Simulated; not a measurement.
# Screening of the on-site repulsion U and Hund's J of the Co d shell in cubic KCoF₃

KCoF₃ is an antiferromagnetic insulator at low temperature, although its Co d shell is only partly filled. Models that describe such a shell need two energies: the repulsion $U$ between two electrons on the same Co site, and Hund's exchange $J$, which favours parallel spins. Both start from bare Coulomb integrals and are reduced by the other electrons of the crystal. We ask how much of the reduction of $U$ follows from a dielectric constant, whether a wavenumber-dependent dielectric function does better, and why $J$ is reduced much less.

## From the screened interaction to two estimates

The model treats the d electrons explicitly, so their mutual screening must not be counted twice. The constrained random-phase approximation (constrained RPA) therefore uses a dielectric function $\varepsilon_r$ that leaves out transitions inside the target d bands:

$$U=\langle\phi\phi|\,\varepsilon_r^{-1}v\,|\phi\phi\rangle .$$

The first approximation replaces the orbital density by a Gaussian proportional to $\exp(-r^2/2\sigma^2)$, with form factor $|f(q)|^2=\exp(-\sigma^2q^2)$. In wavenumber space the factor $q^2$ of the volume element cancels the $1/q^2$ of the Coulomb interaction. With $e^2$ short for $e^2/4\pi\varepsilon_0$,

$$V_0=\frac{2e^2}{\pi}\int_0^\infty |f(q)|^2\,dq=\frac{e^2}{\sqrt\pi\,\sigma}.$$

The second approximation treats the crystal as a homogeneous medium, in which each wavenumber is screened separately:

$$U=\frac{2e^2}{\pi}\int_0^\infty |f(q)|^2\,\varepsilon_r^{-1}(q)\,dq .$$

If $\varepsilon_r^{-1}(q)$ is held at its long-wave value, this becomes the simple division $U^{(0)}=V_0/\varepsilon_r(0)$. In fact $\varepsilon_r^{-1}(q)$ rises towards one, because electrons cannot follow a potential that varies over very short distances. We describe the rise by the interpolation

$$\varepsilon_r(q)=1+\left[\frac{1}{\varepsilon_r(0)-1}+\frac{q^2}{q_{TF}^2}+\left(\frac{\hbar^2q^2/2m_0}{\hbar\omega_p}\right)^2\right]^{-1},$$

which joins the long-wave value to the free-electron behaviour at large $q$. The homogeneous $U$ must then lie above $V_0/\varepsilon_r(0)$.

Hund's $J$ is the self-interaction of the overlap density of two different d orbitals. These are orthogonal, so the overlap density has no net charge and its form factor vanishes at $q=0$. It samples the short waves, where screening is weak.

## The numbers for KCoF₃

| quantity | symbol | value | unit | origin |
| --- | --- | --- | --- | --- |
| volume of the cell | $V$ | 67.47 | Å³ | from the cell |
| valence electrons in the cell: 1 K × 1 + 1 Co × 9 + 3 F × 7 | $N$ | 31 | – | counted from the periodic table |
| bare on-site repulsion, mean over the orbitals of the metal shell | $V_0$ | 22.63 | eV | computed [1] |
| bare Hund exchange | $J_0$ | 0.767 | eV | computed [1] |
| long-wave limit of the constrained inverse dielectric function | $\varepsilon_r^{-1}(0)$ | 0.420 | – | computed [1] |

[1] Computed: unnamed code, constrained RPA on LDA, plane waves, PAW.

Constants: $\hbar^2/2m_0$ = 3.81 eV Å²; $e^2/4\pi\varepsilon_0$ = 14.4 eV Å; $a_B$ = 0.52918 Å.

The bare integrals and the long-wave limit come from the same calculation as the reference values of $U$ and $J$. The comparison therefore tests only how the screening acts on the site.

**Medium.** The valence-electron density is

$$n=\frac{N}{V}=\frac{31}{67.47\ \text{Å}^3}=0.4595\ \text{Å}^{-3}.$$

It fixes the plasma energy and the Thomas-Fermi wavenumber:

$$\hbar\omega_p=\sqrt{8\pi n\,\frac{e^2}{4\pi\varepsilon_0}\,\frac{\hbar^2}{2m_0}}=\sqrt{11.55\times14.4\times3.81}\ \text{eV}=25.17\ \text{eV},$$

$$q_{TF}=\sqrt{\frac{4(3\pi^2n)^{1/3}}{\pi a_B}}=\sqrt{\frac{4\times13.61^{1/3}}{1.662}}\ \text{Å}^{-1}=2.397\ \text{Å}^{-1}.$$

**Orbital.** The bare repulsion fixes the width parameter:

$$\sigma=\frac{14.4\ \text{eV Å}}{\sqrt\pi\times22.63\ \text{eV}}=0.3590\ \text{Å}.$$

**Simple division.** The long-wave constant is $\varepsilon_r(0)=1/0.420=2.38$, and

$$U^{(0)}=22.63\ \text{eV}\times0.420=9.50\ \text{eV}.$$

**Homogeneous model.** We evaluate the two factors of the integrand at the centres of intervals of width $0.5\ \text{Å}^{-1}$ and multiply them.

form factor and single-pole inverse dielectric function at the centres of intervals of 0.5 1/Å (from the two formulas):

| q (1/Å) | exp(−σ²q²) | 1/ε(q) | product |
| --- | --- | --- | --- |
| 0.25 | 0.992 | 0.424 | 0.421 |
| 0.75 | 0.930 | 0.453 | 0.421 |
| 1.25 | 0.818 | 0.513 | 0.419 |
| 1.75 | 0.674 | 0.596 | 0.402 |
| 2.25 | 0.521 | 0.687 | 0.358 |
| 2.75 | 0.377 | 0.770 | 0.291 |
| 3.25 | 0.256 | 0.837 | 0.215 |
| 3.75 | 0.163 | 0.885 | 0.144 |
| 4.25 | 0.0975 | 0.919 | 0.0896 |
| 4.75 | 0.0546 | 0.942 | 0.0514 |
| 5.25 | 0.0287 | 0.958 | 0.0275 |
| 5.75 | 0.0141 | 0.969 | 0.0137 |
| 6.25 | 0.00651 | 0.977 | 0.00636 |
| 6.75 | 0.00282 | 0.983 | 0.00277 |

The last column adds up to $2.86$, so that

$$U^{(1)}=\frac{2\times14.4\ \text{eV Å}}{\pi}\times2.86\times0.5\ \text{Å}^{-1}=13.1\ \text{eV}.$$

The same sum over the form factor alone returns $V_0$ within rounding, so the intervals are fine enough and the table extends far enough.

**Hund's exchange.** The function $q^2\exp(-\sigma^2q^2)$ peaks at

$$q_J=\frac1\sigma=\frac{1}{0.3590\ \text{Å}}=2.79\ \text{Å}^{-1}.$$

This sets the scale. For d orbitals we take twice this wavenumber, a choice examined below. The first two terms in the bracket of the dielectric function are then

$$\frac{1}{2.38-1}+\left(\frac{2\times2.79}{2.397}\right)^2=6.144,$$

and the third is

$$\left(\frac{3.81\times(2\times2.79)^2}{25.17}\right)^2=4.713^2=22.21.$$

Hence

$$J^{(1)}=\frac{0.767\ \text{eV}}{1+1/(6.144+22.21)}=0.74\ \text{eV}.$$

| step | symbol | value | unit |
| --- | --- | --- | --- |
| valence-electron density | $n$ | 0.4595 | 1/Å³ |
| free-electron plasma energy | $\hbar\omega_p$ | 25.17 | eV |
| width parameter of the orbital | $\sigma$ | 0.3590 | Å |
| long-wave dielectric constant | $\varepsilon_r(0)$ | 2.38 | – |
| simple division | $U^{(0)}$ | 9.50 | eV |
| Thomas-Fermi wavenumber | $q_{TF}$ | 2.397 | 1/Å |
| sum of the products | $\sum$ | 2.86 | – |
| homogeneous model | $U^{(1)}$ | 13.1 | eV |
| wavenumber at which q²exp(−σ²q²) peaks | $q_J$ | 2.79 | 1/Å |
| J screened by the model at twice that wavenumber | $J^{(1)}$ | 0.74 | eV |

## Against the full constrained RPA

| quantity | this estimate | held against | unit | estimate less reference |
| --- | --- | --- | --- | --- |
| simple division, against the constrained-RPA U | 9.50 | 7.67 (a) | eV | +1.83 (+24 %) |
| homogeneous model, against the same | 13.1 | 7.67 (a) | eV | +5.43 (+71 %) |
| J, against the constrained-RPA J | 0.74 | 0.64 (a) | eV | +0.100 (+15.6 %) |

(a) Full calculation, as in [1].

The reference is itself computed, at the level of constrained RPA on the local-density approximation (LDA). Its $U$ and $J$ belong to one choice of orbitals and energy window and are not directly measurable.

Both estimates of $U$ are too high, and the more detailed one misses by more. Simple division ignores the loss of screening at short wavelengths, which makes its $U$ too low, and it ignores the atomic structure of the medium, which makes it too high. The two errors partly cancel. The homogeneous model repairs only the first.

The bound from the derivation identifies the main cause. No positive form factor, Gaussian or not, can bring the homogeneous $U$ below $9.50$ eV as long as $\varepsilon_r^{-1}(q)$ stays at or above its long-wave value. The reference lies $1.83$ eV below that bound, so the failure is that of the homogeneous medium. Another electron count would not help either, because the bound does not depend on $n$.

For $J$ the choice of wavenumber does matter. Parity excludes a dipole from the overlap of two d orbitals, leaving multipoles of order $l=2$ and $l=4$. If the radial part of the overlap density is $r^l\exp(-r^2/2\sigma^2)$, then $|f|^2\propto q^{2l}\exp(-\sigma^2q^2)$. Setting the derivative to zero gives a peak at $q=\sqrt l/\sigma$. Twice $1/\sigma$ is thus the peak for $l=4$, the upper end of the range. The quadrupole, which carries the larger part of $J$, peaks near $3.9\ \text{Å}^{-1}$, where the table gives an inverse dielectric function of about 0.9. Screening the whole of $J$ at this wavenumber would lower it to roughly 0.7 eV and remove about half of the miss; the part with $l=4$ makes the true correction somewhat smaller. We may argue that the rest has the same origin as the miss in $U$.

## Limits of the values

The parent calculation is constrained to be non-magnetic, whereas Co in the real crystal carries a high-spin moment, which changes the d states that fluorine p electrons can reach. These are also zero-frequency values: above the plasmon energy the medium can no longer follow, and $U$ rises towards $V_0$.

## What the miss says about KCoF₃

Simple division leaves 42 % of the bare repulsion and the homogeneous model 58 %, while the full calculation leaves 34 %. The dielectric constant alone thus reproduces roughly nine tenths of the reduction of $U$, helped by the partial cancellation of its two errors, and the wavenumber-dependent function does worse. The small dielectric constant of this ionic fluoride is an average over the cell, and it understates the screening at the cobalt site. Transitions between fluorine p states and the d states of the same Co atom move charge where the extra d electron sits, and so screen it more strongly than the average suggests. Hund's $J$ keeps about 83 % of its bare value in the full calculation, because its density has no net charge for the surroundings to screen and varies too rapidly in space for them to follow well.

The run (SCF and constrained RPA, LDA, KCoF3, 5 atoms, k-mesh 6×6×6, cutoff 420 eV, screening k-mesh 6×6×6) took 8.2 min on 4 threads of Arm Neoverse V1, shared host.

[Starting structures of one or more of these runs were taken from the Crystallography Open Database.]
